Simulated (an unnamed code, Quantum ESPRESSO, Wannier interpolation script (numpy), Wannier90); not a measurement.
# Spin Hall response of ZnAg, part 2 of 2

Wanted: a Wannier model of ZnAg with spin–orbit coupling and its spin Hall conductivity.

Quantum ESPRESSO and Wannier90; PBE, plane waves, spinors with spin–orbit coupling; Wannier interpolation.

So far. Step 2 (Self-consistent run): The run, held to time reversal, converged; its Fermi energy lies at 17.06 eV on this program's zero.

## Step 7: Check of the interpolation

Level of this step: PBE plane-wave DFT on spinors with spin-orbit coupling, PseudoDojo norm-conserving fully relativistic potentials; Wannier interpolation (Wannier90).

Before any sum the model is held against the path.

Contents of w.win:

```
(the same file with)
geninterp = true
```

On the command line:

```
OMP_NUM_THREADS=1 postw90.x w > geninterp.out
```

What it wrote:

```text
[excerpt: banners, tables of k-points and intermediate centres left out]
                                    SYSTEM
                                    ------
                              Lattice Vectors (Ang)
                    a_1     1.550832  -2.299682   0.000000
                    a_2     1.550832   2.299682   0.000000
                    a_3     0.000000   0.000000   4.429162
                   Unit Cell Volume:      31.59250  (Ang^3)
                        Reciprocal-Space Vectors (Ang^-1)
                    b_1     2.025746  -1.366099   0.000000
                    b_2     2.025746   1.366099  -0.000000
                    b_3    -0.000000   0.000000   1.418595
 *----------------------------------------------------------------------------*
 |   Site       Fractional Coordinate          Cartesian Coordinate (Ang)     |
 +----------------------------------------------------------------------------+
 | zn   1   0.50000   0.50000   0.50000   |    1.55083   0.00000   2.21458    |
 | ag   1   0.00000   0.00000   0.00000   |    0.00000   0.00000   0.00000    |
 *----------------------------------------------------------------------------*
 *-------------------------------- POSTW90 -----------------------------------*
 |  Number of Wannier Functions               :                36             |
 |  Number of electrons per state             :                 1             |
 |  Scissor shift applied to conduction bands :             0.000             |
 |  Number of valence bands                   :       not defined             |
 |  Fermi energy (eV)                         :             0.000             |
 |  Output verbosity (1=low, 5=high)          :                 1             |
 |  Timing Level (1=low, 5=high)              :                 1             |
[... cut ...]
 *----------------------------------------------------------------------------*
 *------------------------Generic Band Interpolation--------------------------*
 |  Compute Properties at given k-points      :                 T             |
 |  Calculate band gradients                  :                 F             |
 |  Write data into a single file             :                 T             |
 *----------------------------------------------------------------------------*
 *---------------------------------- K-MESH ----------------------------------*
 +----------------------------------------------------------------------------+
 |                    Distance to Nearest-Neighbour Shells                    |
 |                    ------------------------------------                    |
 |          Shell             Distance (Ang^-1)          Multiplicity         |
 |          -----             -----------------          ------------         |
 +----------------------------------------------------------------------------+
 | The b-vectors are chosen automatically                                     |
 | The following shells are used:                       1,  2,  3             |
 +----------------------------------------------------------------------------+
 |                        Shell   # Nearest-Neighbours                        |
 |                        -----   --------------------                        |
 |                          1               2                                 |
 |                          2               4                                 |
 |                          3               2                                 |
 +----------------------------------------------------------------------------+
 | Completeness relation is fully satisfied [Eq. (B1), PRB 56, 12847 (1997)]  |
 +----------------------------------------------------------------------------+
 |                  b_k Vectors (Ang^-1) and Weights (Ang^2)                  |
 |                  ----------------------------------------                  |
 |            No.         b_k(x)      b_k(y)      b_k(z)        w_b           |
 |            ---        --------------------------------     --------        |
 +----------------------------------------------------------------------------+
 |                           b_k Directions (Ang^-1)                          |
 |                           -----------------------                          |
 |            No.           x           y           z                         |
 |            ---        --------------------------------                     |
 +----------------------------------------------------------------------------+
 Reading restart information from file w.chk :
 written on   at 23:05:26 ... done
 *---------------------------------------------------------------------------*
 |                      Generic Band Interpolation routines                  |
 *---------------------------------------------------------------------------*
 |                                All done.                                  |
 *---------------------------------------------------------------------------*
 *===========================================================================*
 *===========================================================================*
 All done: postw90 exiting
```

Wannier model against the run's bands. Electronic bands along the path, in eV, zero at the Fermi level; # counts the bands kept:

```tsv
point	#9	#10	#11	#12	#13	#14	#15	#16
Γ	-4.34	-4.34	-4.06	-4.06	-1.66	-1.66	1.81	1.81
halfway	-4.73	-4.73	-4.43	-4.43	1.47	1.47	2.59	2.59
Y	-3.31	-3.31	-2.24	-2.24	0.64	0.64	5.27	5.27
halfway	-3.90	-3.90	-1.40	-1.40	0.78	0.78	3.65	3.65
C0	-4.69	-4.69	0.08	0.08	0.20	0.20	1.56	1.56
halfway	-3.79	-3.79	-3.06	-3.06	-1.02	-1.02	5.70	5.70
Σ0	-4.69	-4.69	0.08	0.08	0.20	0.20	1.56	1.56
halfway	-4.58	-4.58	-3.93	-3.93	2.12	2.12	2.93	2.93
Γ	-4.34	-4.34	-4.06	-4.06	-1.66	-1.66	1.81	1.81
halfway	-4.48	-4.48	-4.11	-4.11	-3.87	-3.87	5.83	5.83
Z	-4.71	-4.71	-4.49	-4.49	-4.13	-4.13	12.44	12.44
```

The same for DFT:

```tsv
point	#9	#10	#11	#12	#13	#14	#15	#16
Γ	-4.34	-4.34	-4.06	-4.06	-1.66	-1.66	1.81	1.81
Y	-3.31	-3.31	-2.19	-2.19	0.82	0.82	4.66	4.66
C0	-4.69	-4.69	0.12	0.12	0.18	0.18	1.41	1.41
Σ0	-4.69	-4.69	0.12	0.12	0.18	0.18	1.41	1.41
Γ	-4.34	-4.34	-4.06	-4.06	-1.66	-1.66	1.81	1.81
Z	-4.71	-4.71	-4.50	-4.50	-4.13	-4.13	9.61	9.61
```

This step gave:

* miss along the path near the Fermi energy, r.m.s.: 0.0949 eV
* miss along the path near the Fermi energy, largest: 0.2546 eV

## Step 8: Berry-phase sums

Now the model is summed over the zone. Several meshes show the convergence; the finer ones use the symmetry of the state to skip equivalent points.

A script takes Wannier90's subspace and gauge as they are, with no iterations of its own, and reads the exact spin matrices. Pairs of states closer than 0.02 eV are damped in the spin and orbital sums (the key broadening serves the optics alone). Meshes are rounded to multiples of the Wannier mesh, and the results are averaged over the point group, which imposes its zeros and equalities. The key l_leaves_out drops the listed p shells from the orbital operator. 

Contents of berry.in:

```
seed = w
model = wannier90
reduce_mesh = true
fermi_energy = 17.06457
temperature = 100
threads = 2
electrons = 23
meshes = 20 20 12  40 40 24  60 60 36
outer_window = 7.21 55.4
frozen_window = 7.21 20.06
l_leaves_out = 2 5  # p shells of the metals
broadening = 0.1
```

On the command line:

```
python berry.py berry.in
```

What it wrote:

```text
Wannier interpolation of Berry-phase quantities

 bands 74, functions 36, k-points 75 (5 5 3), neighbours 8
 states in the outer window: 62 to 72; frozen: 22 to 26
 subspace: Omega_I = 22.1868 A^2 [...]; least singular value of the projections 2.26e-01; [...]; share on the trial orbitals 0.9649
 total spread 39.9205 A^2
   n      centre (A)                     spread (A^2)
   1    1.5508    0.0000    2.2146     1.7262
   2    1.5508    0.0000    2.2146     1.7262
   3    1.5508    0.0000    2.2146     1.5136
   4    1.5508    0.0000    2.2146     1.5136
   5    1.5508    0.0000    2.2146     1.6230
   6    1.5508    0.0000    2.2146     1.6230
[...]
sums are averaged over 16 operations of the point group (8 with time reversal)
 Fermi level of the model for 23 electrons at 100 K: 16.8111 eV (-253 meV from the typed one)
 model ready after 6 s

 anomalous Hall conductivity at the Fermi level (S/cm)
   mesh            T = 0: yz          zx          xy    |  T: yz          zx          xy       seconds   points summed
   20   20   12          0.0         0.0         0.0  |         0.0         0.0         0.0       5.4      4800
   40   40   24          0.0         0.0         0.0  |         0.0         0.0         0.0       8.9      7875
   60   60   36          0.0         0.0         0.0  |         0.0         0.0         0.0      25.4     22575
 mesh 20 20 12: spin Hall z:xy x:yz y:zx      35.1      30.9      33.1; orbital      91.9      66.9     504.9; Nernst   0.000   0.000   0.000
 mesh 40 40 24: spin Hall z:xy x:yz y:zx      36.2      29.0      33.3; orbital      95.9      66.0     507.0; Nernst   0.000   0.000   0.000
 mesh 60 60 36: spin Hall z:xy x:yz y:zx      35.5      28.4      33.2; orbital     102.6      63.3     493.8; Nernst   0.000   0.000   0.000
 largest part removed by the averaging on the shifted mesh 20 20 12 (noise of model and mesh): ahc 0, shc 7, ohc 96

 at the Fermi level, T = 100 K: states below 23.005, density of states 0.491 /eV a cell
[...]
plasma energies xx yy zz (eV):    8.523   10.302    8.940
[...]
spin Hall conductivity ((hbar/e) S/cm); rows current, columns field
   x         0.0        0.0        0.0
             0.0        0.0       28.4
             0.0      -28.3        0.0
   y         0.0        0.0      -32.3
             0.0        0.0        0.0
            33.2        0.0        0.0
   z         0.0       35.5        0.0
           -34.7        0.0        0.0
             0.0        0.0        0.0
 orbital (atom-centred) Hall conductivity ((hbar/e) S/cm); rows current, columns field
   x         0.0        0.0        0.0
             0.0        0.0       63.3
             0.0     -425.7        0.0
   y         0.0        0.0      -91.7
             0.0        0.0        0.0
           493.8        0.0        0.0
   z         0.0      102.6        0.0
           -20.7        0.0        0.0
             0.0        0.0        0.0
[...]
done after 46 s
```

The job ended after 47 s (2 threads; peak memory 0.4 GiB; 91 s of CPU time).

The model misses the run's bands near the Fermi energy by more than 50 meV r.m.s. or 400 meV, so its sums are not taken as properties.

This step gave:

```yaml
least_singular_value_of_the_projections: 0.2257
miss_along_the_path_near_the_fermi_energy_r_m_s: 0.0949 eV
miss_along_the_path_near_the_fermi_energy_largest: 0.2546 eV
```

## Step 9: Spin Hall conductivity by postw90

postw90 gives one component by its own formula, as a check of size and sign.

Contents of w.win:

```
(the same file with)
berry = true
berry_task = shc
shc_method = qiao
berry_kmesh = 15 15 9
shc_alpha = 1
shc_beta = 2
shc_gamma = 3
kubo_adpt_smr = false
kubo_smr_fixed_en_width = 0.02
fermi_energy_min = 16.0646
fermi_energy_max = 18.0646
fermi_energy_step = 0.1
```

On the command line:

```
OMP_NUM_THREADS=1 mpirun -n 2 postw90.x w > shc.out
```

What it wrote:

```text
[excerpt: banners, tables of k-points and intermediate centres left out]
                                    SYSTEM
                                    ------
                              Lattice Vectors (Ang)
                    a_1     1.550832  -2.299682   0.000000
                    a_2     1.550832   2.299682   0.000000
                    a_3     0.000000   0.000000   4.429162
                   Unit Cell Volume:      31.59250  (Ang^3)
                        Reciprocal-Space Vectors (Ang^-1)
                    b_1     2.025746  -1.366099   0.000000
                    b_2     2.025746   1.366099  -0.000000
                    b_3    -0.000000   0.000000   1.418595
 *----------------------------------------------------------------------------*
 |   Site       Fractional Coordinate          Cartesian Coordinate (Ang)     |
 +----------------------------------------------------------------------------+
 | zn   1   0.50000   0.50000   0.50000   |    1.55083   0.00000   2.21458    |
 | ag   1   0.00000   0.00000   0.00000   |    0.00000   0.00000   0.00000    |
 *----------------------------------------------------------------------------*
 *-------------------------------- POSTW90 -----------------------------------*
 |  Number of Wannier Functions               :                36             |
 |  Number of electrons per state             :                 1             |
 |  Scissor shift applied to conduction bands :             0.000             |
 |  Number of valence bands                   :       not defined             |
 |  Fermi energy     :      21 steps from   16.065 to   18.065 eV             |
 |  Output verbosity (1=low, 5=high)          :                 1             |
 |  Timing Level (1=low, 5=high)              :                 1             |
[... cut ...]
 +----------------------------------------------------------------------------+
 | Completeness relation is fully satisfied [Eq. (B1), PRB 56, 12847 (1997)]  |
 +----------------------------------------------------------------------------+
 |                  b_k Vectors (Ang^-1) and Weights (Ang^2)                  |
 |                  ----------------------------------------                  |
 |            No.         b_k(x)      b_k(y)      b_k(z)        w_b           |
 |            ---        --------------------------------     --------        |
 +----------------------------------------------------------------------------+
 |                           b_k Directions (Ang^-1)                          |
 |                           -----------------------                          |
 |            No.           x           y           z                         |
 |            ---        --------------------------------                     |
 +----------------------------------------------------------------------------+
 Reading restart information from file w.chk :
 written on   at 23:05:26 ... done
 Reading overlaps from w.mmn in get_AA_R
 Reading spin matrices from w.spn in get_SS_R : Created
 Reading spin matrices from w.spn in get_SHC_R : Created
 Reading overlaps from w.mmn in get_SHC_R
 Properties calculated in module  b e r r y
   * Spin Hall Conductivity
     Qiao's SHC (Phys.Rev.B 98.214402)
     Fermi energy scan
 Calculation started
 Interpolation grid: 15 15 9
 Using fixed smearing
       fixed smearing width    0.020 eV
 Output data files related to Spin Hall conductivity:
   * w-shc-fermiscan.dat
 All done: postw90 exiting
```

T = 0 K, mesh [15, 15, 9]. Table of spin Hall conductivity, z:xy by shift of the Fermi energy, zero at the Fermi energy typed for the model:

```tsv
shift of the Fermi energy (eV)	spin Hall conductivity, z:xy ((hbar/e) S/cm)
-1.000	45.5
-0.900	35.7
-0.800	31.6
-0.700	29.5
-0.600	29
-0.500	26.9
-0.400	26.6
-0.300	31.9
-0.200	28
-0.100	27.9
0.000	24.6
0.100	23.4
0.200	20.5
0.300	20.4
0.400	14.6
0.500	8.7
0.600	-10.1
0.700	-13.1
0.800	-16.5
0.900	9.1
1.000	11.9
```

The scan is centred on the Fermi energy typed for the model. At zero temperature and on this coarse mesh it is a rough check.

## Step 10: Outcome

| Item | Value |
| --- | --- |
| Hall conductivities | none obtained |

What this shows: No Hall value is taken from this chain: the model missed its limits, as told above.

[Logs and program files are shortened in this print: banners, set-up blocks, solver, clock and traceback lines can be left out without a mark of their own.]

[Logs are printed without paths, hosts, clocks, repeated set-up lines and the standing remarks that a program may print on its own settings, such as how far it seeks lower states.]

[Hosts, paths, dates, database ids (printed as entryN), source tags and the programs' standing remarks are cut or masked in the printed files.]

[Where a cell is said to come from a database of computed structures, the database is the Materials Project.]

[Lattice constants of own cells that a recipe calls measured were typed without a cited source.]

[This study's Quantum ESPRESSO runs used version 7.5.]
